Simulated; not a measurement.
# TlCl: valence-band photoemission

What would valence photoemission of TlCl look like, and what sets its shape?

Method: DFT, PBE, plane-wave PAW, default files, scalar-relativistic, in the first sound run; inputs show where later runs differ.

The database entry behind the starting cell differs from later determinations by our own check (0.1 to 0.3 % short, probably kX units), so it need not match the best structure at ambient conditions.

### Step 1. The starting structure

It takes space group Pm-3m (No. 221, cubic). Conventional cell: a = 3.834 Å, b = 3.834 Å, c = 3.834 Å, α = 90.00°, β = 90.00°, γ = 90.00°. Nearest to Tl lie 8 Cl at 3.32 Å. Nearest to Cl lie 8 Tl at 3.32 Å. Farther neighbours and most contacts between anions are not listed.

### Step 2. Self-consistent run, DOS and bands

First the ground state, then the DOS by atom and shell, which the cross sections turn into spectra. The DOS is taken on a denser mesh than the density.

Input file input.yaml:

```yaml
crystal:
  lattice:
    - [3.834, 0.0, 0.0]
    - [0.0, 3.834, 0.0]
    - [0.0, 0.0, 3.834]
  atoms:
    - { symbol: Tl, position: [0.0, 0.0, 0.0] }
    - { symbol: Cl, position: [0.5, 0.5, 0.5] }
kpoints:
  mp_grid: { grid: [8, 8, 8] }
  band_path:
    path:
      - [[0.0, 0.0, 0.0], [0.0, 0.5, 0.0], [0.5, 0.5, 0.0], [0.0, 0.0, 0.0], [0.5, 0.5, 0.5], [0.0, 0.5, 0.0]]
      - [[0.5, 0.5, 0.5], [0.5, 0.5, 0.0]]
    npoints: 15
scf:
  occupations: { method: fermi_dirac, width: 0.02 }
  n_extra_bands: 8
hamiltonian:
  xc: pbe
  pseudopotentials: { kind: paw }
output:
  forces: true
  stress: true
  dos:
    projected: true
    de: 0.05
    e_range: [-28, 12]
    nscf_kmesh: { grid: [12, 12, 12] }
  fatbands: true
  write_density: true
  write_potential: true
  elf: true
  volumetric_format: npy
```

Run with:

```console
$ dft run input.yaml --threads 2 --pin off --max-ram 4096MiB --backend cpu --events-out ev --progress --plain --runs-dir out
```

Numbers of over 12 decimals in the logs are rounded to 6 here.

Log:

```text
scf.n_extra_bands = 8 over 10 filled bands (N_el = 20.0): the run solves 18 bands
Engine: dft, aarch64-unknown-linux-gnu
Pseudopotentials: kind: paw
Pseudopotential: Tl, paw, valence charge 13, recommended cutoff 420 eV (normal), Tl.paw
Pseudopotential: Cl, paw, valence charge 7, recommended cutoff 420 eV (normal), Cl.paw
Functional definition: PBE
  parameter kappa = 0.804
  parameter beta = 0.066725
  exchange = pbe_x(kappa = kappa, mu = beta*pi^2/3)
  correlation = pbe_c(beta = beta)
Crystal: 2 atoms, lattice volume = 56.358 Å³
Basis set: ecut = 420 eV, 1141 PW (Γ), exchange–correlation on 54×54×54 points (8 copies of the dense FFT grid, shifted against one another)
Bands: 18, of which v1, the nominal top of the filled ones, is band 10 counted from 1 (9 counted from 0)
Symmetry: 48 space group operations
Space group: Pm-3m (ITA 221), of the structure as read, at distance tolerance 3.8e-5 Å
k-points: 35 of 512
Non-local potential: Tl, projectors of the file, l = 0: 2, l = 1: 2, l = 2: 2, l = 3: 1
Non-local potential: Cl, projectors of the file, l = 0: 2, l = 1: 2, l = 2: 2
PAW form: soft (Blöchl's): semilocal exchange-correlation on the pseudo side does not see the compensation charge
PAW one-centre angular grid: Tl, 590 points (default); XC on 64 Gauss nodes
PAW one-centre angular grid: Cl, 110 points (default); XC on 64 Gauss nodes
Initial density: superposition of atomic densities (neutral atoms: chi_scale 0, normalization atom), corrected by the library's trained network
Initial wavefunctions: pseudopotential atomic-orbital guess
Functional: x = pbe(κ = 0.804, μ = 0.219515), c = pbe(β = 0.066725)
SCF iter   1: F=—  HF=-12525.598557 eV  |F-HF|=—  |Δ(HF+E_count)|=         —  Δρ=4.19e-4  dr2=1.27e-4  ethr=1.77e-3  ⟨swp⟩=7.4  Hψ=3418  notcnv=0  defer=2
preconditioner: auto → none  [insulator: Δε(μ)=2.064 eV  Ē_g=16.775 eV  σ=0.020 eV  W_gap=1.00  n_scr=6 (ndim 8)  ℏωp=22.1 eV  f_vac=0.000  D(μ)=0.00/eV (n_scr^D=0)  ε∞_Penn≈2.7]
SCF iter   2: F=—  HF=-12525.598592 eV  |F-HF|=—  |Δ(HF+E_count)|=   3.46e-5  Δρ=3.85e-4  dr2=1.42e-4  ethr=6.35e-7  ⟨swp⟩=2.9  Hψ=1453  notcnv=0  defer=59
SCF iter   3: F=—  HF=-12525.598565 eV  |F-HF|=—  |Δ(HF+E_count)|=   2.63e-5  Δρ=1.38e-4  dr2=6.35e-6  ethr=6.35e-7  ⟨swp⟩=2.0  Hψ=861  notcnv=0  defer=59
SCF iter   4: F=—  HF=-12525.598577 eV  |F-HF|=—  |Δ(HF+E_count)|=   1.13e-5  Δρ=8.16e-5  dr2=3.95e-6  ethr=3.18e-8  ⟨swp⟩=2.6  Hψ=879  notcnv=0  defer=59
SCF iter   5: F=—  HF=-12525.598581 eV  |F-HF|=—  |Δ(HF+E_count)|=   4.16e-6  Δρ=5.42e-5  dr2=2.91e-6  ethr=1.97e-8  ⟨swp⟩=2.0  Hψ=874  notcnv=0  defer=59
SCF iter   6: F=—  HF=-12525.598580 eV  |F-HF|=—  |Δ(HF+E_count)|=   7.28e-7  Δρ=2.21e-5  dr2=4.84e-7  ethr=1.45e-8  ⟨swp⟩=1.3  Hψ=561  notcnv=0  defer=59
SCF iter   7: F=-12525.598580 eV  HF=-12525.598580 eV  |F-HF|=2.34e-8  |Δ(HF+E_count)|=   1.40e-7  Δρ=5.67e-6  dr2=3.00e-8  ethr=5.00e-10  ⟨swp⟩=9.8  Hψ=3929  notcnv=0
SCF 1 converged in 7 iterations: F = -12525.598580 eV  dr2 = 3.00e-8
  greatest PAW one-centre occupation: 0.967 electrons in one spin orbital (limit 2), on the Tl atom at site 0 (counted from 0), in its partial waves of l = 2
NSCF: frozen V_eff on 92 k-points
NSCF: frozen V_eff on 84 k-points
SCF converged after 7 iterations
Free energy (F): -12525.598580 eV
Harris-Foulkes:  -12525.598580 eV  (|F-HF|=2.34e-8)
Internal energy: -12525.598580 eV  (E = F + TS)
E sigma→0 (E₀):  -12525.598580 eV
Fermi energy:    6.254136 eV
--- Per-component energies (eV) ---
  E_band       = -38.684096
  E_kinetic    = 492.401803
  E_local      = -1191.406080  (includes V_loc(G=0)·N_el)
  E_nonlocal   = 346.414092
  E_hartree    = 422.034478
  E_xc         = -338.476725
  E_vxc        = -264.500231  (∫ρ·V_xc dr)
  E_paw        = -10820.952422  (= ΣΔE_a)
  E_vpaw       = -265.660353  (= ΣTr[D̂ρ^β])
  E_aug_tail   = 0.000124  (compensation charges beyond the density's cutoff)
  E_ewald      = -1435.613851
  E_smearing   = -0.000000  (= −TS)
  E_closure    = 0.000000  (closes the sum)
  Σ components = -12525.598580   (vs F -12525.598580, Δ=0.00e0)
--- Forces (eV/Å), atoms counted from 1 ---
  atom   1  Tl    -0.00000000     0.00000000     0.00000000
  atom   2  Cl     0.00000000    -0.00000000     0.00000000
  max |Σ_I F_I| component: 1.89e-29 eV/Å
--- Stress (GPa, compression-positive) ---
        1.287482       0.000000       0.000000
        0.000000       1.287482       0.000000
        0.000000       0.000000       1.287482
  P = ⅓ Tr σ = 1.2875 GPa (12.875 kbar)
--- Band table (eV; the first three rows and the last of 35) ---
  k-point 0: bands = [... 6 lower, 0.6617, 3.6822, 3.6822, 3.6822, 13.0059, 13.0059, 13.0343, 13.0343, ... 4 higher]
  k-point 1: bands = [... 6 lower, 0.5186, 3.7414, 3.7414, 3.8113, 11.4571, 12.8461, 12.8461, 13.0999, ... 4 higher]
  k-point 2: bands = [... 6 lower, 0.1926, 3.8896, 3.8896, 4.1931, 9.6520, 12.3939, 12.3939, 13.3663, ... 4 higher]
  k-point 34: bands = [... 6 lower, 3.0663, 3.1923, 3.1923, 3.1923, 7.7492, 7.7492, 7.7492, 18.0489, ... 4 higher]
```

The job ended after 4.2 s (2 threads of Arm Neoverse V1, shared host; peak memory 0.32 GiB; 8.2 s of CPU time).

Numbers from this step:

```
free energy                                    : -12525.5986 eV
Fermi energy                                   : 6.254 eV
symmetry operations                            : 48
pressure                                       : 1.287 GPa
gap on the k-mesh                              : 2.075 eV
zero of energy                                 : valence-band maximum
share of occupied states in no projected shell : 0.0014 of the occupied states in the window
gap on the path                                : 2.075 eV
least direct gap on the path                   : 2.075 eV
valence top on path                            : 0 eV
```

The electronic bands at the labelled points (eV, zero at the valence-band maximum; v1 is the highest filled band, c1 the lowest empty one):

```csv
point,v4,v3,v2,v1,c1,c2,c3
Γ,-4.55,-1.53,-1.53,-1.53,7.79,7.79,7.82
0.47 of the way,-4.98,-1.35,-1.35,-1.09,4.67,7.24,7.24
X,-5.45,-1.10,-1.10,0.00,2.08,6.55,6.55
0.53 of the way,-4.79,-2.31,-1.14,-1.08,3.62,5.37,7.36
M,-3.36,-3.00,-3.00,-1.06,4.88,4.88,8.39
0.47 of the way,-4.86,-2.37,-1.18,-0.52,4.00,5.51,7.29
Γ,-4.55,-1.53,-1.53,-1.53,7.79,7.79,7.82
0.47 of the way,-4.69,-1.95,-1.95,-0.52,5.06,5.06,5.31
R,-2.15,-2.02,-2.02,-2.02,2.53,2.53,2.53
0.53 of the way,-4.45,-2.16,-1.56,-1.17,3.70,4.22,6.55
X,-5.45,-1.10,-1.10,0.00,2.08,6.55,6.55
jump to R,-2.15,-2.02,-2.02,-2.02,2.53,2.53,2.53
0.47 of the way,-2.83,-2.52,-2.52,-1.63,3.55,3.55,4.57
M,-3.36,-3.00,-3.00,-1.06,4.88,4.88,8.39
```

Of the projections kept (Tl s, Tl p, Tl d, Cl s, Cl p, not projected), the largest for each band there; the rest of the weight can lie on other orbitals:

```csv
point,v4,v3,v2,v1,c1,c2,c3
Γ,Tl s 0.91,Cl p 0.93,Cl p 0.93,Cl p 0.93,not projected 1.00,not projected 1.00,Tl p 0.92
X,Tl s 0.66,Cl p 0.99,Cl p 0.99,Cl p 0.66,Tl p 0.82,Tl p 0.92,Tl p 0.92
M,Tl s 0.99,Cl p 0.72,Cl p 0.72,Cl p 1.00,Tl p 0.71,Tl p 0.71,not projected 1.00
Γ,Tl s 0.91,Cl p 0.93,Cl p 0.93,Cl p 0.93,not projected 1.00,not projected 1.00,Tl p 0.92
R,Tl s 1.00,Cl p 0.98,Cl p 0.98,Cl p 0.98,Tl p 0.99,Tl p 0.99,Tl p 0.99
X,Tl s 0.66,Cl p 0.99,Cl p 0.99,Cl p 0.66,Tl p 0.82,Tl p 0.92,Tl p 0.92
```

The electronic bands as a text plot (rows in eV, shown from -8.0 to 8.1 only):

```
    7.7 |+++         +    ++   +++++
    7.1 |   +++   +++       +++  + +                 +++       +
    6.4 | +    ++++           +++   ++              +   ++    +
    5.7 |  +       +        ++ +     +++           +  ++
    5.1 |           ++++++++  +        ++++       +          +  +
    4.4 |   +        ++  ++  +           + +        ++      + ++
    3.7 |    +      +      ++             + +    +++++       +
    3.1 |     +    +                       ++++ +++   +   +++
    2.4 |      ++++                           +++      ++++
    1.7 |
    1.0 |
    0.4 |
   -0.3 |     *****         **        ***             ****
   -1.0 |   *********************   **   *          ******     **
   -1.6 |****     ** *    *   *********** ****   *******   ****
   -2.3 |           ***  *  **           *************    ****
   -3.0 |             ******                *    *          *****
   -3.6 |              ***                **      **            *
   -4.3 |**          **   **     ***     *          *
   -5.0 |  ****   ***       *****   *****            ***
   -5.7 |      ***                                      **
   -6.3 |
   -7.0 |
   -7.7 |
         Γ      X      M          Γ            R        X|R     M
```

The DOS has structure finer than the step of the table below, so its rows give means over 2 eV, whole bins alone (the curve runs from -15.2 to 13.0 eV). Peaks (eV: height): total -13.4: 7.26, -9.7: 58.5; Tl 5d -9.7: 58.1; Cl 3p -4.8: 0.585, -2.2: 2.50, -1.2: 4.05, -0.5: 1.82; Tl 6s -4.8: 1.85, -0.5: 0.576; Tl 6p -13.5: 0.768, -2.2: 0.473, 4.0: 1.73, 6.9: 2.20.

DOS against E, zero at the valence-band maximum; means over each step; values in states/eV/cell:

| E (eV) | total | Tl 5d | Cl 3p | Tl 6s | Tl 6p | Cl 3s |
| --- | --- | --- | --- | --- | --- | --- |
| -14 | 1.000 | 0.00897 | 3.8e-4 | 0.00582 | 0.0785 | 0.906 |
| -12 | 0 | 0 | 0 | 0 | 0 | 0 |
| -10 | 5.00 | 4.97 | 0.0124 | 0.00255 | 0.00507 | 0.00948 |
| -8 | 0 | 0 | 0 | 0 | 0 | 0 |
| -6 | 0.180 | 0.00152 | 0.0494 | 0.116 | 0.0106 | 0.00301 |
| -4 | 0.795 | 0.00334 | 0.189 | 0.492 | 0.0948 | 0.0148 |
| -2 | 2.45 | 0.0112 | 2.05 | 0.169 | 0.206 | 0.00683 |
| 0 | 0.572 | 7.2e-4 | 0.409 | 0.145 | 0.0124 | 0.00191 |
| 2 | 0.0956 | 9.6e-5 | 0.00636 | 0.00153 | 0.0782 | 0.00682 |
| 4 | 1.34 | 0.00204 | 0.166 | 0.0308 | 1.05 | 0.0409 |
| 6 | 1.22 | 0.00145 | 0.0885 | 0.0296 | 1.02 | 0.00635 |
| 8 | 0.561 | 1.0e-4 | 0.0102 | 0.00359 | 0.314 | 4.8e-4 |
| 10 | 0.924 | 0 | 0.00390 | 1.7e-4 | 0.0148 | 4.1e-4 |

This run's widths, added to any smearing of the DOS itself: Gaussian 0.1 eV, Lorentzian 0.2 eV plus 0.05 an eV of depth. Intensity against binding energy, zero at the valence-band maximum; values in % of the maximum within 13 eV:

```
binding energy (eV)  21.2 eV  100 eV  400 eV  1486.7 eV  9251.7 eV
               -1.0     1.35   0.339    1.25      0.186      0.196
               -0.5     2.33   0.516    2.07      0.249      0.266
                0.0     6.50    1.23    5.53      0.494      0.586
                0.5     41.2    7.08    34.3       2.44       3.12
                1.0     58.9    10.0    47.7       3.03       2.74
                1.5     92.3    15.6    73.5       4.40       2.99
                2.0     63.8    10.8    50.5       3.26       2.58
                2.5     41.1    6.95    32.2       2.22       1.91
                3.0     12.4    2.30    10.3       1.05       1.48
                3.5     6.54    1.41    6.40       1.02       2.07
                4.0     7.64    1.67    7.97       1.38       3.15
                4.5     10.5    2.31    11.8       2.08       5.09
                5.0     11.8    2.75    14.2       2.58       6.32
                5.5     3.80    1.39    4.93       1.27       2.29
                6.0     1.32    1.13    2.39       1.07       1.36
                6.5    0.756    1.31    2.08       1.27       1.40
                7.0    0.520    1.72    2.31       1.68       1.76
                7.5    0.389    2.46    2.97       2.43       2.49
                8.0    0.307    3.92    4.40       3.90       3.94
                8.5    0.250    7.30    7.76       7.28       7.31
                9.0        -    17.8    18.2       17.8       17.8
                9.5        -    65.1    65.2       65.1       65.1
               10.0        -    73.9    74.1       73.9       73.9
               10.5        -    20.2    21.1       20.2       20.2
               11.0        -    8.09    9.41       8.07       8.09
               11.5        -    4.46    6.51       4.43       4.46
               12.0        -    3.15    6.67       3.10       3.15
               12.5        -    3.06    10.3       2.97       3.05
               13.0        -    5.00    24.9       4.78       4.99
               13.5        -    8.59    48.9       8.16       8.61
               14.0        -    4.33    23.4       4.12       4.35
               14.5        -    1.90    8.96       1.82       1.91
               15.0        -    1.11    4.54       1.07       1.11
```

Maxima picked by a test of local sharpness, so broad peaks and shoulders can be missing; peaks within 0.45 eV of a curve's cut are left out. Valence peaks, by row:

```
photon energy (eV)  binding energy (eV)  height (% of the maximum within 13 eV)  main shell  its share (%)
              21.2                4.862                                   13.09       Cl 3p          81.83
              21.2                1.312                                     100       Cl 3p          98.73
              21.2               0.5624                                   43.91       Cl 3p          97.78
               100                13.46                                   8.693       Cl 3s          87.44
               100                9.762                                     100       Tl 5d          99.63
               100                1.312                                    16.9       Cl 3p          97.11
               100               0.5624                                   7.526       Cl 3p          94.84
               400                13.46                                   49.39       Cl 3s          97.36
               400                9.762                                     100       Tl 5d          97.89
               400                4.862                                    15.8       Cl 3p          53.08
               400                1.312                                   79.53       Cl 3p          97.19
               400               0.5624                                   36.52       Cl 3p          92.05
              1487                13.46                                   8.252       Cl 3s          86.07
              1487                9.762                                     100       Tl 5d          99.74
              1487                1.362                                   4.647       Cl 3p           80.3
              9252                13.46                                     8.7       Cl 3s          84.19
              9252                9.762                                     100       Tl 5d           99.7
              9252                4.862                                    7.09       Tl 6s          83.44
```

Shapes are the site's partial DOS without matrix elements, which overweights lines from ligand s bands. Table of intensity by emission energy less the core level's binding energy, zero at the valence-band maximum; read off at these points; values in % of the unpolarised maximum:

```csv
emission energy less the core level's binding energy (eV),Cl K-beta,"Cl L2,3"
-15.00,0.185,6.77
-14.50,0.203,14.4
-14.00,0.228,42.5
-13.50,0.255,98.8
-13.44,0.257,98.9
-13.00,0.275,44.7
-12.50,0.302,14.9
-12.00,0.342,6.96
-11.50,0.399,4.00
-11.00,0.493,2.63
-10.50,0.681,1.99
-10.00,1.04,2.23
-9.50,1.06,1.89
-9.00,0.866,1.00
-8.50,0.868,0.729
-8.00,0.981,0.584
-7.50,1.18,0.490
-7.00,1.51,0.426
-6.50,2.08,0.391
-6.00,3.28,0.402
-5.50,6.41,0.651
-5.00,11.6,2.69
-4.50,12.4,1.56
-4.00,11.6,0.540
-3.50,13.5,0.304
-3.00,24.3,0.277
-2.50,51.5,0.639
-2.00,78.0,0.890
-1.50,98.6,0.575
-1.44,99.7,0.533
-1.00,77.2,0.361
-0.50,46.3,0.539
0.00,18.6,0.132
0.50,8.25,0.0976
1.00,4.80,0.0868
```

Window up to 13.0 eV. Shell moments, by row:

```csv
element,shell,occupied states an atom,centre of occupied part (eV),rms width of occupied part (eV),centre up to the window's top (eV),rms width up to the window's top (eV)
Tl,6s,1.86,-3.511,1.899,-2.897,2.95
Tl,6p,0.8149,-4.969,4.392,3.956,4.238
Tl,5d,9.992,-9.76,0.4571,-9.748,0.6129
Cl,3s,1.884,-13.18,1.667,-12.2,4.341
Cl,3p,5.42,-1.851,1.18,-1.208,2.345
```

Shapes are the site's partial DOS without matrix elements, which overweights lines from ligand s bands. Emission peaks, by row:

```csv
line,energy (eV),height (%)
Cl K-beta,-4.712,12.76
Cl K-beta,-1.412,100
"Cl L2,3",-13.46,100
```

The broadened DOS, unweighted empty DOS by E, zero at the valence-band maximum; read off at these points:

```
E (eV)  broadened DOS, unweighted empty DOS (states/eV/cell)
 1.500                                                3.3e-5
 1.750                                                8.8e-4
 2.000                                                0.0107
 2.250                                                0.0540
 2.500                                                 0.164
 2.750                                                 0.349
 3.000                                                 0.581
 3.250                                                 0.864
 3.500                                                  1.28
 3.750                                                  1.77
 3.963                                                  1.91
 4.000                                                  1.88
 4.250                                                  1.54
 4.500                                                  1.25
 4.750                                                  1.16
 5.000                                                  1.16
 5.250                                                  1.12
 5.500                                                  1.07
 5.750                                                  1.04
 6.000                                                  1.02
 6.250                                                  1.03
 6.500                                                  1.21
 6.750                                                  1.64
 6.863                                                  1.77
 7.000                                                  1.71
 7.250                                                  1.13
 7.500                                                 0.567
 7.750                                                 0.268
 8.000                                                 0.158
 8.250                                                 0.188
 8.500                                                 0.392
 8.750                                                 0.750
 9.000                                                  1.15
 9.250                                                  1.44
 9.500                                                  1.30
 9.750                                                 0.956
10.000                                                 0.721
10.250                                                 0.618
10.500                                                 0.590
10.750                                                 0.693
11.000                                                  1.05
11.250                                                  1.74
11.500                                                  2.59
11.663                                                  2.84
11.750                                                  2.80
12.000                                                  2.37
12.250                                                  1.91
```

Electrostatic potential energy in the ac plane at fractional y = 0.000, with atoms of Tl within 0.2 Å of it. With pseudopotentials it is smooth inside the atoms' cores, unlike the true potential.

Values in eV, 14 rows by 14 columns, each cell a mean:
```
-36 -39 -36 -17   0   6   8   9   8   5  -3 -24 -39 -38
-40 -38 -28  -9   3   7   9   9   8   6   1 -14 -33 -39
-27 -22 -10   1   6   8   9  10   9   8   5  -2 -14 -24
 -5  -2   2   5   8   9  10  10  10   9   7   5   1  -3
  4   5   7   8   9  10  10  11  10  10   9   8   6   5
  8   8   9   9  10  11  11  11  11  10  10   9   8   8
  8   9   9  10  10  11  11  11  11  11  10  10   9   9
  8   8   9   9  10  11  11  11  11  10  10   9   9   8
  6   6   7   9   9  10  11  11  11  10   9   8   7   6
 -1   1   4   6   8   9  10  10  10   9   8   6   3   0
-20 -16  -5   2   6   9   9  10   9   8   5   1  -9 -17
-38 -35 -22  -5   4   7   9   9   9   7   2 -10 -28 -36
-38 -39 -35 -16   1   6   8   9   8   5  -2 -22 -38 -39
-34 -38 -38 -20  -1   6   8   8   8   4  -5 -27 -40 -36
```
Columns run along a (3.8 Å; values clipped at the 3rd and 97th percentile), rows up along c (3.8 Å). Atoms in or near the plane, at fractional coordinates: Tl at (0.00, 0.00).

[end of part 1 of 3]

[Logs are printed without paths, hosts, clocks, repeated set-up lines and the standing remarks that a program may print on its own settings, such as how far it seeks lower states.]

[Hosts, paths, dates, database ids (printed as entryN), source tags and the programs' standing remarks are cut or masked in the printed files.]

[Maps of the electrostatic potential energy from the program leave out the sawtooth potential of an applied field or a dipole correction, so their vacuum need not be flat; work functions include it.]

[Peak lists hold at most the 14 tallest peaks of each spectrum; further lines can be left out.]
